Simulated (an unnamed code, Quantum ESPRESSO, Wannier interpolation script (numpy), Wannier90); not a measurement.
# PtAu in the unnamed code and in Quantum ESPRESSO with Wannier90, part 2 of 2

The same cell of PtAu goes through two programs. Which numbers are robust?

unnamed code, and Quantum ESPRESSO with Wannier90; PBE, plane waves, spinors with spin–orbit coupling; Wannier interpolation.

So far. Step 4 (Sums over the zone): On the meshes from coarse to fine the spin Hall component z:xy at 300 K reads 609, 657 and 663 (hbar/e) S/cm. The last step changes it by under 1 %, so at the Fermi energy the sum has settled for this model. Step 5 (The state with spin–orbit coupling, Quantum ESPRESSO): The run, held to time reversal, converged; its Fermi energy lies at 21.04 eV on this program's zero.

**9. Interpolation on dense meshes**

Level of this step: Wannier interpolation of PBE plane-wave DFT on spinors with spin-orbit coupling, PseudoDojo norm-conserving fully relativistic potentials; rigid bands, intrinsic parts (Wannier interpolation script (numpy)).

The same sums are made on Wannier90's model.

A script takes Wannier90's subspace and gauge as they are, with no iterations of its own, and reads the exact spin matrices. Pairs of states closer than 0.02 eV are damped in the spin and orbital sums (the key broadening serves the optics alone). Meshes are rounded to multiples of the Wannier mesh, and the results are averaged over the point group, which imposes its zeros and equalities. The key l_leaves_out drops the listed p shells from the orbital operator. 

File berry.in:

```
seed = w
model = wannier90
reduce_mesh = true
fermi_energy = 21.04216
temperature = 300
threads = 2
electrons = 21
meshes = 30 30 15  60 60 30  84 84 42
outer_window = 11.4 61.47
frozen_window = 11.4 24.04
l_leaves_out = 2 5  # p shells of the metals
broadening = 0.1
plane = -0.5 -0.0 -0.5  1 0 0  0 0 1
plane_points = 61
node_window = 0.2
node_mesh = 14
```

The run is started by

```bash
$ python berry.py berry.in
```

Output:

```text
Wannier interpolation of Berry-phase quantities

 bands 74, functions 36, k-points 108 (6 6 3), neighbours 8
 states in the outer window: 68 to 72; frozen: 20 to 24
 subspace: Omega_I = 27.9961 A^2 [...]; least singular value of the projections 1.35e-01; [...]; share on the trial orbitals 0.9948
 total spread 35.7601 A^2
   n      centre (A)                     spread (A^2)
   1    1.2619    1.3086   -0.2309     1.0468
   2    1.2616    1.3086   -0.2317     1.0471
   3    1.3501    1.2057    0.5427     1.0736
   4    1.3491    1.2058    0.5428     1.0737
   5    2.0631    1.0188   -0.1981     1.1290
   6    2.0628    1.0188   -0.1995     1.1287
[...]
sums are averaged over 24 operations of the point group (12 with time reversal)
 Fermi level of the model for 21 electrons at 300 K: 21.2467 eV (+205 meV from the typed one)
 model ready after 9 s

 anomalous Hall conductivity at the Fermi level (S/cm)
   mesh            T = 0: yz          zx          xy    |  T: yz          zx          xy       seconds   points summed
   30   30   15          0.0         0.0         0.0  |         0.0         0.0         0.0      16.8     13500
   60   60   30          0.0         0.0         0.0  |         0.0         0.0         0.0      11.3      9072
   84   84   42          0.0         0.0         0.0  |         0.0         0.0         0.0      25.3     20736
 mesh 30 30 15: spin Hall z:xy x:yz y:zx     637.4    1693.8    1843.3; orbital    1178.9      96.6     955.6; Nernst   0.000   0.000   0.000
 mesh 60 60 30: spin Hall z:xy x:yz y:zx     663.1    1739.4    1864.6; orbital    1201.0     119.0     955.2; Nernst   0.000   0.000   0.000
 mesh 84 84 42: spin Hall z:xy x:yz y:zx     661.2    1705.9    1859.8; orbital    1208.2     123.8     964.0; Nernst   0.000   0.000   0.000
 largest part removed by the averaging on the shifted mesh 30 30 15 (noise of model and mesh): ahc 58, shc 113, ohc 73

 at the Fermi level, T = 300 K: states below 21.000, density of states 1.036 /eV a cell
[...]
plasma energies xx yy zz (eV):    6.405    6.405    5.350
[...]
spin Hall conductivity ((hbar/e) S/cm); rows current, columns field
   x         0.0        0.0        0.0
             0.0        0.0     1705.9
             0.0    -1859.8        0.0
   y         0.0        0.0    -1705.9
             0.0        0.0        0.0
          1859.8        0.0        0.0
   z         0.0      661.2        0.0
          -661.2        0.0        0.0
             0.0        0.0        0.0
 orbital (atom-centred) Hall conductivity ((hbar/e) S/cm); rows current, columns field
   x         0.0        0.0        0.0
             0.0        0.0      123.8
             0.0     -964.0        0.0
   y         0.0        0.0     -123.8
             0.0        0.0        0.0
           964.0        0.0        0.0
   z         0.0     1208.2        0.0
         -1208.2        0.0        0.0
             0.0        0.0        0.0
[...]
curvature map on 61 x 61 points: largest |Omega| x y z (A^2)     4178.5      974.9       95.7

 touching points of neighbouring bands within 0.2 eV: 7 found (3 s; the search isn't exhaustive)
    k (fractional)              lower band  E-EF (eV)  Chern number
  -0.0001   0.3507  -0.0010       21      -0.101 line or unresolved
   0.4434  -0.4434   0.0323       19       0.196 line or unresolved
  -0.0093   0.3811  -0.4732       22       0.135       +1
   0.0073  -0.3799  -0.4727       22       0.135       -1
   0.3810  -0.3738  -0.4735       22       0.137       +1
   0.3809  -0.0069  -0.4720       22       0.139       +1
  -0.3807   0.0075  -0.4734       22       0.133       -1

 done after 72 s
```

Elapsed: 72 s, on 2 threads of Arm Neoverse V2, shared host; peak memory 0.49 GiB.

Counting electrons on the dense mesh moves the Fermi energy by +205 meV from the typed one; the mesh and smearing of the self-consistent run and the miss of the model all enter. All sums of the script use the moved value.

The model follows the run's bands within 1.5 eV of the Fermi energy to 12 meV r.m.s. and 73 meV at worst, inside the 50 and 400 meV that were set as limits.

On the meshes from coarse to fine the spin Hall component z:xy at 300 K reads 637, 663 and 661 (hbar/e) S/cm. The last step changes it by under 1 %, so at the Fermi energy the sum has settled for this model.

**10. Side by side**

Potentials: PAW in the unnamed code, norm-conserving in Quantum ESPRESSO. Cutoffs 420 and 966 eV, self-consistent meshes 9×9×5 and 6×6×4, smearing 0.05 and 0.136 eV.

```csv
quantity,unnamed code,Quantum ESPRESSO
spin Hall conductivity ((hbar/e) S/cm),663,661
"miss along the path near the Fermi energy, r.m.s. (eV)",0.009391,0.0123
```

The runs together, line x:yz. Spin Hall conductivity, x:yz against shift of the Fermi energy, zero at the neutral filling; values in (hbar/e) S/cm:

```csv
shift of the Fermi energy (eV),unnamed code,Quantum ESPRESSO
-1.50,-312,-340
-1.40,152,124
-1.30,238,154
-1.20,-9.4,-18
-1.10,238,209
-1.00,970,898
-0.90,1458,1467
-0.80,1828,1778
-0.65,1812,1794
-0.55,1536,1527
-0.45,1496,1489
-0.35,1610,1614
-0.25,1720,1728
-0.15,1744,1735
-0.05,1732,1726
0.00,1730,1706
0.05,1717,1682
0.15,1626,1578
0.25,1497,1439
0.35,1466,1416
0.45,1455,1393
0.55,1409,1355
0.65,1324,1277
0.80,1178,1134
0.90,1173,1125
1.00,1095,1048
1.10,1146,1078
1.20,1048,1014
1.30,1143,1065
1.40,1029,999
1.50,1111,1070
```

**11. Size in conductance quanta**

The volume an atom is 16.41 Å³, and its cube root, d = 2.54 Å, serves as a length scale. One conductance quantum over that length gives (e²/h)/d = 3.874×10⁻⁵ S / 2.54×10⁻⁸ cm = 1525 S/cm. The computed 661 (ħ/e) × S/cm is 0.43 of that. For a sample with a resistivity of 50 μΩ cm (σ = 2×10⁴ S/cm, a value assumed for the example) the spin Hall angle, θ = (2e/ħ) σ_s/σ, would be 2 × 661/20000 = 6.6 %; authors who leave out the factor 2 quote half of that.

**12. Summary of results**

```json
{"spin Hall conductivity, the unnamed code": "663 (hbar/e) S/cm", "spin Hall conductivity, Quantum ESPRESSO": "661 (hbar/e) S/cm"}
```

The spin Hall conductivities, 663 and 661, differ by 0.30 % of the larger. Along the transition series the intrinsic spin Hall conductivity tends to be negative up to about seven s and d electrons an atom and positive beyond, following the sign of L·S. This crystal has 10, and its sign follows the trend. Over the scan the two curves (x:yz) lie furthest apart at a shift of -1.30 eV (238 against 154), which is 4.4 % of the larger curve's peak. Both models are summed by one script on like meshes, so this tests the states and the Wannier functions, not the sum. The spin operators differ too: projected for the unnamed code, exact for Quantum ESPRESSO. postw90, at 0 K, on coarse meshes and at the typed Fermi energy (-205 meV from the one used above), gives a spin Hall component z:xy of 185 on 18×18×9; sums at 0 K on such meshes scatter, so these are rough checks. The orbital Hall values in the logs, 1243 and 1208, use the same shells but different trial orbitals. Only the intrinsic part is computed; wherever there are carriers, scattering adds side-jump and skew parts of either sign. The cell comes from a database of computed structures and need not be a phase that has been made.

[Logs and program files are shortened in this print: banners, set-up blocks, solver, clock and traceback lines can be left out without a mark of their own.]

[Logs are printed without paths, hosts, clocks, repeated set-up lines and the standing remarks that a program may print on its own settings, such as how far it seeks lower states.]

[Hosts, paths, dates, database ids (printed as entryN), source tags and the programs' standing remarks are cut or masked in the printed files.]

[Where a cell is said to come from a database of computed structures, the database is the Materials Project.]

[Lattice constants of own cells that a recipe calls measured were typed without a cited source.]

[This study's Quantum ESPRESSO runs used version 7.5.]
